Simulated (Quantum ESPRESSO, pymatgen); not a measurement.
# Which functional reproduces the cell of LaB6?

A determination of LaB6 (Kristallografiya 31 803 1986; from the Crystallography Open Database) has the symmetry Pm-3m by its coordinates and, in the standard setting, a = 4.1570 Å; the temperature isn't stated. No second independent entry passed a screen for date, conditions and known doubts. An edge of 4.157 Å at 300 K is reported in arxiv:2008.00057. The calculations give a static lattice, without the thermal and zero-point expansion that the measured cell holds, so a cell somewhat smaller than measured can be the better one. How near does each level of theory come, and at what cost?

Method: plane-wave DFT, scalar-relativistic, without spin-orbit coupling; levels PBE, PBEsol, LDA, rVV10, rev-vdW-DF2 and PBE-D3(BJ), program as each step says, in Quantum ESPRESSO 7.5.

Most raw output is cut from this account.

**1. Starting point**

The structure is cubic, space group Pm-3m (No. 221). The conventional cell has a = 4.157 Å, b = 4.157 Å, c = 4.157 Å, α = 90.00°, β = 90.00°, γ = 90.00°. Nearest to La lie 24 B at 3.05 Å. Nearest to B lie 6 B at 1.65 to 2.51 Å and 4 La at 3.05 Å. Farther neighbours are not listed.

**2. PBE, the base run (Quantum ESPRESSO, GBRV 1.5 ultrasoft)**

PBE is the base level; it sets the cell against which the other runs are read. The cutoff is 544 eV.

File pw.in:

```
&control
  calculation = 'vc-relax'
  pseudo_dir = './'
  outdir = './tmp'
  disk_io = 'none'
  tstress = .true.
  tprnfor = .true.
  forc_conv_thr = 3.89e-04
  etot_conv_thr = 1.0e-4
  nstep = 60
/
&system
  ibrav = 0
  nat = 7
  ntyp = 2
  ecutwfc = 40
  ecutrho = 240
  occupations = 'smearing'
  smearing = 'fd'
  degauss = 0.00367
/
&electrons
  conv_thr = 3.5e-08
  mixing_beta = 0.4
  electron_maxstep = 120
/
&ions
/
&cell
  press_conv_thr = 0.15
/
ATOMIC_SPECIES
  La 138.905 la_pbe_v1.uspp.F.UPF
  B 10.810 b_pbe_v1.4.uspp.F.UPF
CELL_PARAMETERS angstrom
  4.15706000 0.00000000 0.00000000
  0.00000000 4.15706000 0.00000000
  0.00000000 0.00000000 4.15706000
ATOMIC_POSITIONS crystal
  La 0.00000000 0.00000000 0.00000000
  B 0.19853000 0.50000000 0.50000000
  B 0.50000000 0.19853000 0.50000000
  B 0.80147000 0.50000000 0.50000000
  B 0.50000000 0.80147000 0.50000000
  B 0.50000000 0.50000000 0.19853000
  B 0.50000000 0.50000000 0.80147000
K_POINTS automatic
  8 8 8 0 0 0
```

The run is started by

```
$ OMP_NUM_THREADS=1 mpirun -n 4 pw.x -nk 4 -in pw.in > pw.x.log
```

Elapsed: 39 s, on 4 MPI ranks of Arm Neoverse V1, shared host; peak memory 0.53 GiB.

Relaxation path:

```csv
step,energy less that of the first step (eV),largest force (eV/Å),volume (Å³)
1,0.0000,0.3428,71.84
2,-0.0055,0.1074,71.56
3,-0.0061,0.0004,71.62
4,-0.0060,0.0001,71.62
```

```
conventional cell, symmetrised  before  after  change
                         a (Å)   4.157  4.153  -0.1 %
                         b (Å)   4.157  4.153  -0.1 %
                         c (Å)   4.157  4.153  -0.1 %
              volume (Å³/atom)   10.26  10.23  -0.3 %
```

The relaxed structure:

```xyz
7
Lattice="4.1529 0.0000 0.0000 0.0000 4.1529 0.0000 0.0000 0.0000 4.1529" Properties=species:S:1:pos:R:3 pbc="T T T"
La    0.0000    0.0000    0.0000
B     0.8298    2.0764    2.0764
B     2.0764    0.8298    2.0764
B     3.3230    2.0764    2.0764
B     2.0764    3.3230    2.0764
B     2.0764    2.0764    0.8298
B     2.0764    2.0764    3.3230
```

Quantum ESPRESSO ends a cell relaxation with one calculation on a basis chosen anew, whose energy isn't comparable with those of the walk. The program keeps the symmetry of the start, so no distortion to lower symmetry was tested.

Conventional cell: a = 4.1529 Å (-0.10 %); volume 10.232 Å³ an atom.

PBE: volume error -0.3 %.

**3. PBEsol**

PBEsol was built with lattice constants of solids in mind.

pw.in, as its differences from that of step 2:

```diff
@@ -32,4 +32,4 @@
 ATOMIC_SPECIES
-  La 138.905 la_pbe_v1.uspp.F.UPF
-  B 10.810 b_pbe_v1.4.uspp.F.UPF
+  La 138.905 la_pbesol_v1.uspp.F.UPF
+  B 10.810 b_pbesol_v1.4.uspp.F.UPF
 CELL_PARAMETERS angstrom
```

Run time: 45 s. Hardware: 4 MPI ranks; peak memory 0.57 GiB.

Conventional cell: a = 4.1312 Å (-0.62 %); volume 10.072 Å³ an atom.

PBEsol: volume error -1.9 %, against -0.3 % for PBE; the edges move by 0.52 % at most.

**4. LDA**

LDA binds too strongly as a rule, so it should give a small cell.

pw.in, as its differences from that of step 3:

```diff
@@ -32,4 +32,4 @@
 ATOMIC_SPECIES
-  La 138.905 la_pbesol_v1.uspp.F.UPF
-  B 10.810 b_pbesol_v1.4.uspp.F.UPF
+  La 138.905 la_lda_v1.uspp.F.UPF
+  B 10.810 b_lda_v1.4.uspp.F.UPF
 CELL_PARAMETERS angstrom
```

Wall time 44 s (4 MPI ranks); peak memory 0.56 GiB; 2.9 min of CPU time.

Conventional cell: a = 4.1026 Å (-1.31 %); volume 9.865 Å³ an atom.

LDA: volume error -3.9 %, against -0.3 % for PBE; the edges move by 1.21 % at most.

**5. rVV10**

rVV10 joins a stiff exchange to a nonlocal correlation term; it runs on the PBE potentials.

pw.in, as its differences from that of step 4:

```diff
@@ -20,2 +20,3 @@
   degauss = 0.00367
+  input_dft = 'rvv10'
 /
@@ -32,4 +33,4 @@
 ATOMIC_SPECIES
-  La 138.905 la_lda_v1.uspp.F.UPF
-  B 10.810 b_lda_v1.4.uspp.F.UPF
+  La 138.905 la_pbe_v1.uspp.F.UPF
+  B 10.810 b_pbe_v1.4.uspp.F.UPF
 CELL_PARAMETERS angstrom
```

It took 58 s on 4 MPI ranks; peak memory 0.59 GiB; 3.8 min of CPU time.

Conventional cell: a = 4.1696 Å (+0.30 %); volume 10.356 Å³ an atom.

rVV10: volume error +0.9 %, against -0.3 % for PBE; the edges move by 0.40 % at most.

**6. rev-vdW-DF2**

rev-vdW-DF2 pairs the second vdW-DF kernel with a softer exchange; it runs on the PBE potentials.

pw.in, as its differences from that of step 5:

```diff
@@ -20,3 +20,3 @@
   degauss = 0.00367
-  input_dft = 'rvv10'
+  input_dft = 'vdw-df2-b86r'
 /
```

The job ended after 68 s (4 MPI ranks; peak memory 0.6 GiB; 4.5 min of CPU time).

Conventional cell: a = 4.1430 Å (-0.34 %); volume 10.159 Å³ an atom.

rev-vdW-DF2: volume error -1.0 %, against -0.3 % for PBE; the edges move by 0.24 % at most.

**7. PBE (QE, PseudoDojo)**

Quantum ESPRESSO runs PBE again with another set of potentials, PseudoDojo 0.4.1 norm-conserving, and a cutoff of 1143 eV that wasn't tested.

pw.in, as its differences from that of step 6:

```diff
@@ -15,4 +15,4 @@
   ntyp = 2
-  ecutwfc = 40
-  ecutrho = 240
+  ecutwfc = 84
+  ecutrho = 336
   occupations = 'smearing'
@@ -20,3 +20,2 @@
   degauss = 0.00367
-  input_dft = 'vdw-df2-b86r'
 /
@@ -33,4 +32,4 @@
 ATOMIC_SPECIES
-  La 138.905 la_pbe_v1.uspp.F.UPF
-  B 10.810 b_pbe_v1.4.uspp.F.UPF
+  La 138.905 La.upf
+  B 10.810 B.upf
 CELL_PARAMETERS angstrom
```

The job ended after 2.1 min (4 MPI ranks; peak memory 0.4 GiB).

Conventional cell: a = 4.1512 Å (-0.14 %); volume 10.219 Å³ an atom.

PBE (QE, PseudoDojo): volume error -0.4 %, against -0.3 % for PBE; the edges move by 0.04 % at most.

**8. PBE-D3(BJ)**

A dispersion term is added to PBE, to see how much it pulls the cell in.

pw.in, as its differences from that of step 7:

```diff
@@ -15,4 +15,4 @@
   ntyp = 2
-  ecutwfc = 84
-  ecutrho = 336
+  ecutwfc = 40
+  ecutrho = 240
   occupations = 'smearing'
@@ -20,2 +20,5 @@
   degauss = 0.00367
+  vdw_corr = 'dft-d3'
+  dftd3_version = 4
+  dftd3_threebody = .false.
 /
@@ -32,4 +35,4 @@
 ATOMIC_SPECIES
-  La 138.905 La.upf
-  B 10.810 B.upf
+  La 138.905 la_pbe_v1.uspp.F.UPF
+  B 10.810 b_pbe_v1.4.uspp.F.UPF
 CELL_PARAMETERS angstrom
```

The job ended after 43 s (4 MPI ranks; peak memory 0.6 GiB).

Conventional cell: a = 4.1211 Å (-0.86 %); volume 9.999 Å³ an atom.

PBE-D3(BJ): volume error -2.6 %, against -0.3 % for PBE; the edges move by 0.77 % at most.

**9. All runs together**

```
                 run  Δa (%)  ΔV (%)  largest atom shift from the start (Å)  wall time
                 PBE   -0.10    -0.3                                  0.005       39 s
              PBEsol   -0.62    -1.9                                  0.005       45 s
                 LDA   -1.31    -3.9                                  0.005       44 s
               rVV10   +0.30    +0.9                                  0.006       58 s
         rev-vdW-DF2   -0.34    -1.0                                  0.004       68 s
PBE (QE, PseudoDojo)   -0.14    -0.4                                  0.005    2.1 min
          PBE-D3(BJ)   -0.86    -2.6                                  0.004       43 s
```

Shifts are changes of fractional coordinates times the final cell. Quantum ESPRESSO times are on 4 MPI ranks of Arm Neoverse V1, shared host.

**10. Summary of results**

```json
{"measured volume": "10.262 Å³ an atom", "range over the levels shown, base settings": "-3.9 to +0.9 %", "a, PBE": "4.1529 Å (measured 4.1570 Å)"}
```

What this shows: Among the levels shown here at base settings, second runs of a level in another program or with other potentials apart, nearest the measured volume is PBE (-0.3 %) and furthest LDA (-3.9 %). Thermal and zero-point motion add to the measured volume, from a few tenths of a percent in stiff or open networks to a few percent in soft salts, soft metals and crystals of the lightest elements, and a static lattice lacks it, so the fair target lies somewhat below the measured value, by an amount that wasn't calculated. The order among levels that lie close together is therefore not settled, and convergence was looked at for the base level at most. Even PBE lies below the measured volume. Dispersion changes the volume by -2.3 points in PBE-D3(BJ). PBE (QE, PseudoDojo) lands -0.1 points from the PBE run with GBRV potentials; its own cutoff and mesh weren't tested. Among the Quantum ESPRESSO levels shown, wall times run from 39 s (PBE) to 68 s (rev-vdW-DF2); they depend on the number of relaxation steps and on a shared host as well as on the functional. The series held 9 more runs that this account leaves out, of which 2 used unsound settings on purpose. A further level at base settings is among them, so «nearest», «furthest» and the ranges hold for the levels shown alone.

[Logs are printed without paths, hosts, clocks, repeated set-up lines and the standing remarks that a program may print on its own settings, such as how far it seeks lower states.]

[Hosts, paths, dates, database ids (printed as entryN), source tags and the programs' standing remarks are cut or masked in the printed files.]

[Quantum ESPRESSO's closing line is left out.]
